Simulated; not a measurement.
# BP (F-43m): P_i (6-fold void), q = −1, part 2 of 3

Wanted: the geometry of P_i (6-fold void) at charge −1 in BP (F-43m), and the states that it brings. We take a cell of 54 host atoms with 1 P put in.

Plane-wave PAW DFT, r2SCAN and PBEsol; relaxation and single points of a defect supercell at fixed charge in a uniform background.

So far. Step 2 (Relaxation, r2SCAN): Among the atoms that came to bonding distance: P20–P2 2.42 Å (from 3.21).

### Step 3. Single point on the relaxed structure

Level of this step: plane-wave PAW DFT, r2SCAN; single point of a charged defect supercell on the structure relaxed with r2SCAN.

This run also reports how far each state near the gap is spread.

qm1.point/input.yaml

```yaml
crystal:
  checkpoint: "../qm1.relax.run"
  host: checkpoint
total_charge: -1
basis:
  ecutwfc: 500
  xc_grid: 2
hamiltonian:
  xc: r2scan
kpoints:
  mp_grid: { grid: [2, 2, 2], shift: [0.5, 0.5, 0.5] }
scf:
  occupations: { method: fixed }
  max_iter: 60
output:
  forces: true
  eigenvalues: true
  charged_corrections:
    epsilon: 9.31
    static_epsilon: 9.42
    defect_position: [0.791667, 0.125, 0.291667]
  eigenstates: { localisation: true }
  populations: true
  band_densities: [{ bands: [v1, v1] }, { bands: [c1, c1] }]
  write_density: true
  write_potential: true
  volumetric_format: npy
checkpoint:
  read: "../qm1.relax.run"
  write: "../qm1.point.run"
  compress: false
  write_wavefunctions: false
  write_every: 100000
```

Run with:

```console
$ dft run input.yaml --threads 4 --pin off --max-ram 7536MiB --backend cpu --events-out ev --progress --plain --runs-dir out
```

Numbers of over 12 decimals in the logs are rounded to 6 here.

Output:

```text
[...]
crystal.checkpoint: the structure is that of <dir>, a `relax` run, at its step 12: its result, under r2scan at a charge of -1 e; 55 atoms read, 0 with a starting moment; crystal.structure_sha256 for this input is
[...]
Crystal: 55 atoms, lattice volume = 630.197 Å³
Basis set: ecut = 500 eV, 16049 PW (Γ), exchange–correlation on 144×144×144 points (8 copies of the dense FFT grid, shifted against one another)
Bands: 166, of which v1, the nominal top of the filled ones, is band 111 counted from 1 (110 counted from 0)
Symmetry: 1 space group operations
[...]
k-points: 4 of 8 (time reversal used)
[...]
SCF iter   1: F=—  HF=-25491.208606 eV  |F-HF|=—  |Δ(HF+E_count)|=         —  Δρ=1.22e-6  dr2=6.32e-9  dr2_τ=9.84e-11  ethr=9.02e-12  ⟨swp⟩=3.0  Hψ=1552  notcnv=0
[...]
SCF iter   2: F=-25491.208606 eV  HF=-25491.208606 eV  |F-HF|=1.63e-9  |Δ(HF+E_count)|=   2.62e-9  Δρ=7.64e-7  dr2=2.46e-9  dr2_τ=3.19e-11  ethr=2.85e-12  ⟨swp⟩=8.0  Hψ=2875  notcnv=0
SCF 1 converged in 2 iterations: F = -25491.208606 eV  dr2 = 2.46e-9
[...]
SCF converged after 2 iterations
Free energy (F): -25491.208606 eV
[...]
Internal energy: -25491.208606 eV  (E = F + TS)
E sigma→0 (E₀):  -25491.208606 eV
Fermi energy:    10.396236 eV
[...]
--- Forces (eV/Å), atoms counted from 1 ---
  atom   1  B     -0.00175535    -0.00234614    -0.00110150
  atom   2  P      0.01047576    -0.00139902     0.00440824
  atom   3  B     -0.00310287    -0.00033084    -0.00139681
  [... 3 atoms left out ...]
  atom   7  B     -0.00305496    -0.00174084     0.00013162
  [... 12 atoms left out ...]
  atom  20  P      0.00267746     0.00664324    -0.00309338
  [... 17 atoms left out ...]
  atom  38  P      0.00350773    -0.00041002    -0.00088135
  atom  39  B     -0.00217017    -0.00777107    -0.00327292
  [... 2 atoms left out ...]
  atom  42  P      0.00628231     0.00174409    -0.00146641
  [... 2 atoms left out ...]
  atom  45  B      0.00154843     0.00337152     0.00284617
  [... 4 atoms left out ...]
  atom  50  P      0.00475998     0.00083938     0.00747454
  [... 4 atoms left out ...]
  atom  55  P     -0.00711577     0.00121938     0.00043281
  max |Σ_I F_I| component: 1.30e-3 eV/Å
--- Charged-cell corrections in eV (Makov–Payne, q = -1.000 e, ε = 9.310 of the electrons, 9.420 with the ions) ---
[...]
E_corr1          = +0.260527  (monopole, q²α_M/2εL)
  F Makov-Payne    = n/a  (the rows are of the electrons' constant alone; dft place-levels tells what screens the charge)
[...]
--- Band table (eV) ---
[...]
[... further k-points left out ...]
--- Löwdin populations: 55 sites ---
  site symbol       q [e]
     0      B      3.6972
     1      P      4.2028
     2      B      3.6989
  [... 3 atoms left out ...]
     6      B      3.6989
  [... 12 atoms left out ...]
    19      P      4.6422
  [... 17 atoms left out ...]
    37      P      4.1991
    38      B      3.7126
  [... 2 atoms left out ...]
    41      P      4.2683
  [... 2 atoms left out ...]
    44      B      3.7609
  [... 4 atoms left out ...]
    49      P      4.1927
  [... 4 atoms left out ...]
    54      P      4.6442
  spilling = 0.009889 (of n_electrons = 222.000000)
--- Band densities, each state counted as filled ---
  window                                       electrons  max residual (eV)  cut levels
  bands: [v1, v1]                               2.000000             1.8e-9           0
  bands: [c1, c1]                               2.000000             1.1e-4           0
```

Wall time 27 s (4 threads of Arm Neoverse V2, shared host); peak memory 2.6 GiB; 1.7 min of CPU time.

States next to the filling edge at the first k-point, on the run's own zero (eigenstates.tsv). The participation number counts the atoms that a state is spread over, of 55; bands count from 0.

```csv
spin,band,energy (eV),occupation,participation,largest share on,share
both,105,8.408,2.00,51.9,P20,0.03
both,106,8.856,2.00,20.0,P20,0.13
both,107,9.150,2.00,33.8,P55,0.07
both,108,9.189,2.00,48.0,P20,0.05
both,109,9.453,2.00,23.4,P55,0.12
both,110,9.676,2.00,14.5,P20,0.16
both,111,11.184,0.00,53.3,B39,0.03
both,112,11.376,0.00,51.6,P46,0.03
both,113,11.446,0.00,51.3,P40,0.03
both,114,11.525,0.00,50.3,P44,0.03
both,115,11.645,0.00,48.6,P28,0.03
```

Under r2SCAN at the first k-point of a 2×2×2 shifted mesh, the highest filled state is spread over 14 of 55 atoms, and the lowest empty one, 1.51 eV above it, is spread over 53 of 55 atoms.

Valence electrons by atom (Löwdin), nearest atoms first, with the excess over far atoms of the same element, which can also hold differences between inequivalent host sites (the log counts sites from 0):

```
atom  distance from the centre (Å)  electrons  excess
 P55                          0.81      4.644   0.403
 B39                          1.90      3.713   0.008
  B3                          1.96      3.699  -0.006
 B45                          1.96      3.761   0.056
 P38                          1.97      4.199  -0.042
 P50                          1.99      4.193  -0.049
 P20                          2.76      4.642   0.401
 P42                          2.87      4.268   0.027
```

Smooth density of the highest filled band in the ab plane at fractional z = 0.292, through the centre, with atoms of P and B within 0.45 Å of it.

Values in units of 1e-2 Å⁻³, 13 rows by 16 columns, each cell a mean:
```
0.4 0.1 0.1 0.1 0.2 0.2 0.3 0.6 0.7 1.4 2.5 2.1 1.6 1.7 0.8 0.4
0.3 0.1 0.1 0.2 0.2 0.2 0.1 0.1 0.2 0.4 0.8 0.5 0.4 1.1 0.7 0.3
0.7 0.1 0.0 0.1 0.1 0.1 0.1 0.1 0.3 1.1 1.3 0.3 0.0 0.1 0.5 1.5
1.0 0.1 0.2 0.3 0.3 0.2 0.1 0.1 0.1 0.7 2.0 1.3 0.3 0.1 0.4 1.5
0.4 0.9 0.9 0.6 0.3 0.4 0.4 0.2 0.1 0.2 0.3 0.3 0.1 0.1 0.1 0.2
0.3 0.6 0.4 0.3 0.7 0.3 0.1 0.1 0.1 0.2 0.3 0.3 0.2 0.1 0.1 0.1
0.2 0.1 0.1 0.6 2.3 1.4 0.2 0.0 0.1 0.3 0.3 0.3 0.2 0.1 0.1 0.2
0.8 0.6 0.2 0.5 0.9 0.7 0.2 0.1 0.1 0.3 0.4 0.6 0.5 0.2 0.4 0.5
1.5 2.1 1.0 1.0 1.5 1.8 2.1 0.8 0.4 0.6 1.5 2.0 1.9 1.1 0.7 2.1
1.4 0.9 1.1 0.5 0.9 0.7 1.7 1.5 0.8 1.4 2.0 1.6 1.0 1.3 0.5 1.5
0.4 0.2 0.2 0.2 0.4 0.3 1.7 4.1 2.9 1.4 2.7 1.6 1.6 0.7 0.3 0.3
0.3 0.1 0.1 0.2 0.5 0.4 0.4 1.9 2.3 0.8 2.4 4.2 2.9 1.5 0.2 0.3
0.4 0.1 0.0 0.1 0.2 0.5 0.5 0.2 0.2 0.4 2.7 4.3 1.3 0.3 0.1 0.3
```
Columns run along a (9.6 Å), rows up along b (9.6 Å). Atoms in or near the plane, at fractional coordinates: P at (0.24, 0.25), B at (0.01, 0.00), P at (0.25, 0.59), B at (0.00, 0.33), P at (0.26, 0.91), B at (0.01, 0.66), B at (0.34, 0.00), P at (0.59, 0.58), B at (0.31, 0.35), P at (0.59, 0.92), B at (0.34, 0.66), P at (0.93, 0.25), P at (0.92, 0.58), B at (0.68, 0.33) and more.

Smooth density of the lowest empty band in the ab plane at fractional z = 0.292, through the centre, with atoms of P and B within 0.45 Å of it.

Values in units of 1e-3 Å⁻³, 13 rows by 16 columns, each cell a mean:
```
2.5 2.3 3.0 2.9 3.4 2.7 2.0 1.2 1.0 2.5 3.8 3.1 3.2 4.3 3.1 3.6
3.3 1.5 3.1 5.5 2.3 2.7 2.1 2.7 4.1 2.8 5.4 3.4 1.5 2.7 1.6 2.5
1.7 1.4 2.1 4.0 2.7 2.3 3.5 3.6 4.4 3.1 1.9 3.8 2.1 1.0 1.1 1.5
2.1 0.7 1.1 1.8 2.0 2.8 5.1 3.4 2.7 3.1 2.6 3.2 2.8 1.1 1.2 3.0
3.5 2.1 1.0 0.8 1.1 1.3 2.9 2.6 1.7 2.4 2.9 2.9 2.4 1.0 1.4 3.5
3.1 1.7 1.1 1.1 2.1 2.8 1.6 2.2 4.8 4.2 5.0 2.7 2.1 2.9 2.5 4.0
2.7 1.0 0.5 1.8 3.0 2.7 1.4 1.2 2.8 3.1 3.7 3.1 1.7 2.0 2.2 3.0
4.7 3.0 1.8 2.8 3.9 1.4 0.6 0.7 1.2 2.3 4.2 6.1 4.0 1.8 1.1 2.6
3.4 2.9 1.9 3.5 5.1 2.7 1.5 1.2 1.3 2.4 8.8 9.7 5.4 3.8 2.1 2.0
1.4 1.9 2.5 2.6 3.0 2.4 2.5 2.0 2.3 2.7 2.9 4.3 2.2 4.2 2.8 2.2
3.8 2.6 3.5 3.4 1.5 1.9 3.1 5.4 3.2 2.2 3.3 3.0 5.4 4.8 6.0 4.4
4.6 3.6 2.2 1.4 1.9 4.3 3.4 3.1 2.9 1.3 3.8 5.7 6.1 4.4 2.5 2.5
4.3 5.9 2.9 1.8 2.7 5.6 5.9 2.5 1.0 1.1 5.3 8.0 2.8 1.5 1.8 2.3
```
Columns run along a (9.6 Å), rows up along b (9.6 Å). Atoms in or near the plane, at fractional coordinates: P at (0.24, 0.25), B at (0.01, 0.00), P at (0.25, 0.59), B at (0.00, 0.33), P at (0.26, 0.91), B at (0.01, 0.66), B at (0.34, 0.00), P at (0.59, 0.58), B at (0.31, 0.35), P at (0.59, 0.92), B at (0.34, 0.66), P at (0.93, 0.25), P at (0.92, 0.58), B at (0.68, 0.33) and more.

Electrostatic potential energy in the ab plane at fractional z = 0.292, through the centre, with atoms of P and B within 0.45 Å of it. With pseudopotentials it is smooth inside the atoms' cores, unlike the true potential.

Ten even steps from '_' (-53 eV) to '@' (12 eV), each cell a mean:
```
++==**%%**====**##**==##%%**----**%%##++**%%##++++##%%
%%%%%%%%**..__..**%%%%%%%%**..__..**%%%%##%%##::__::**
##@@@@@@%%--____--##@@@@@@%%==____--##@@@@@@%%==____::
**@@@@@@@@%%==::==##@@@@@@@@%%++--++##@@@@@@@@##--..::
##@@@@@@@@@@%%####%%@@@@@@@@@@@@%%%%%%@@@@@@@@@@%%****
%%@@@@@@@@@@@@%%%%%%@@@@@@@@@@@@%%##%%@@@@@@@@@@@@%%%%
==##@@@@@@@@@@%%++==**@@@@@@@@@@%%==--**@@@@@@@@@@%%**
::--##%%%%##%%%%++::--##%%%%%%%%%%++::--##%%%%%%%%%%**
++==**%%**--==**##++==**%%**====####++==##%%**====**##
%%%%%%%%**..__::**%%%%%%%%**..__::**%%%%%%%%**..__::**
%%@@@@@@%%--____==%%@@@@@@##--____==%%@@@@@@##--____==
%%@@@@@@@@##==--++%%@@@@@@@@##==::==##@@@@@@@@##==--==
%%@@@@@@@@@@%%####%%@@@@@@@@@@%%####%%@@@@@@@@@@%%####
%%@@@@@@@@@@@@##**%%@@@@@@@@@@@@@@%%%%%%@@@@@@@@@@%%##
==**@@@@@@@@%%**--==##@@@@@@@@@@@@##++**%%@@@@@@@@%%++
::--##%%%%%%%%##==::++%%@@@@@@@@@@%%++==**%%%%%%%%%%++
++++##%%++--==####****%%%%@@@@@@@@%%##**##%%##==--**##
%%%%%%%%++____--##%%%%%%##%%%%@@%%****##%%%%**::__..++
##@@@@@@##::__..++%%@@%%####%%%%##::..::**%%%%==____::
##@@@@@@@@##==--++%%@@@@%%%%%%%%%%--____::##%%%%++----
%%@@@@@@@@@@%%##%%%%@@@@@@@@@@@@@@##--__..++%%@@%%%%##
%%@@@@@@@@@@@@%%##%%@@@@@@@@@@@@@@@@##++++##%%@@@@%%%%
==**@@@@@@@@@@%%++--**@@@@@@@@@@@@%%%%%%%%%%@@@@@@%%**
::--##%%%%%%%%%%++::--##%%%%##%%@@%%**++##%%%%%%@@%%**
```
Columns run along a (9.6 Å; values clipped at the 3rd and 97th percentile), rows up along b (9.6 Å). Atoms in or near the plane, at fractional coordinates: P at (0.24, 0.25), B at (0.01, 0.00), P at (0.25, 0.59), B at (0.00, 0.33), P at (0.26, 0.91), B at (0.01, 0.66), B at (0.34, 0.00), P at (0.59, 0.58), B at (0.31, 0.35), P at (0.59, 0.92), B at (0.34, 0.66), P at (0.93, 0.25), P at (0.92, 0.58), B at (0.68, 0.33) and more.

### Step 4. Levels and charges at this geometry, PBEsol

PBEsol on the same structure is run to see how far the result rests on the functional, though not on the errors that semilocal functionals share. This run also reports how far each state near the gap is spread.

qm1.pbesol/input.yaml, as its differences from qm1.point/input.yaml of step 3:

```diff
@@ -5,6 +5,6 @@
 basis:
-  ecutwfc: 500
+  ecutwfc: 420
   xc_grid: 2
 hamiltonian:
-  xc: r2scan
+  xc: pbesol
 kpoints:
@@ -12,3 +12,3 @@
 scf:
-  occupations: { method: fixed }
+  occupations: { method: fermi_dirac, width: 0.01 }
   max_iter: 60
@@ -28,4 +28,3 @@
 checkpoint:
-  read: "../qm1.relax.run"
-  write: "../qm1.point.run"
+  write: "../qm1.pbesol.run"
   compress: false
```

Output:

```text
[...]
Crystal: 55 atoms, lattice volume = 630.197 Å³
Basis set: ecut = 420 eV, 12339 PW (Γ), exchange–correlation on 144×144×144 points (8 copies of the dense FFT grid, shifted against one another)
Bands: 166, of which v1, the nominal top of the filled ones, is band 111 counted from 1 (110 counted from 0)
Symmetry: 1 space group operations
[...]
k-points: 4 of 8 (time reversal used)
[...]
SCF iter   1: F=—  HF=-24849.758934 eV  |F-HF|=—  |Δ(HF+E_count)|=         —  Δρ=7.12e-3  dr2=7.36e-1  ethr=1.77e-3  ⟨swp⟩=7.2  Hψ=3360  notcnv=0  defer=80
[...]
SCF iter   7: F=-24849.562854 eV  HF=-24849.562854 eV  |F-HF|=8.70e-9  |Δ(HF+E_count)|=   2.18e-7  Δρ=2.79e-6  dr2=5.05e-8  ethr=4.50e-11  ⟨swp⟩=21.2  Hψ=5967  notcnv=0
SCF 1 converged in 7 iterations: F = -24849.562854 eV  dr2 = 5.05e-8
[...]
SCF converged after 7 iterations
Free energy (F): -24849.562854 eV
[...]
atom  55  P     -0.13035694     0.29352015     0.27014136
  max |Σ_I F_I| component: 3.27e-5 eV/Å
[...]
E_corr1          = +0.260527  (monopole, q²α_M/2εL)
[...]
--- Band table (eV) ---
[...]
[... further k-points left out ...]
--- Löwdin populations: 55 sites ---
  site symbol       q [e]
     0      B      3.6959
     1      P      4.2129
     2      B      3.6974
  [... 3 atoms left out ...]
     6      B      3.6974
  [... 12 atoms left out ...]
    19      P      4.6262
  [... 17 atoms left out ...]
    37      P      4.2088
    38      B      3.7118
  [... 2 atoms left out ...]
    41      P      4.2787
  [... 2 atoms left out ...]
    44      B      3.7561
  [... 4 atoms left out ...]
    49      P      4.2034
  [... 4 atoms left out ...]
    54      P      4.6285
  spilling = 0.009253 (of n_electrons = 222.000000)
--- Band densities, each state counted as filled ---
  window                                       electrons  max residual (eV)  cut levels
  bands: [v1, v1]                               2.000000             2.1e-9           0
  bands: [c1, c1]                               2.000000             1.4e-4           0
[key lines of the parts left out:]
Fermi energy:    10.584481 eV
```

It took 30 s on 4 threads; peak memory 2.2 GiB; 1.9 min of CPU time.

The column dr2 measures how far the density is from self-consistency, as an energy; F and HF (Harris–Foulkes) agree once it is small.

Under PBEsol at a 2×2×2 shifted mesh the largest force component on this structure is 0.29 eV/Å, so it isn't at rest in these settings.

Under PBEsol at the first k-point of a 2×2×2 shifted mesh, the highest filled state is spread over 15 of 55 atoms, and the lowest empty one, 1.28 eV above it, is spread over 53 of 55 atoms.

[end of part 2 of 3]

[Logs are printed without paths, hosts, clocks, repeated set-up lines and the standing remarks that a program may print on its own settings, such as how far it seeks lower states.]

[Hosts, paths, dates, database ids (printed as entryN), source tags and the programs' standing remarks are cut or masked in the printed files.]

[A defect's name tells the site on which it was built; relaxed atoms can leave that site.]

[For some hosts the program warned that the k-mesh of the response run may be too coarse for force constants and the static dielectric constant; such warnings are not shown here.]
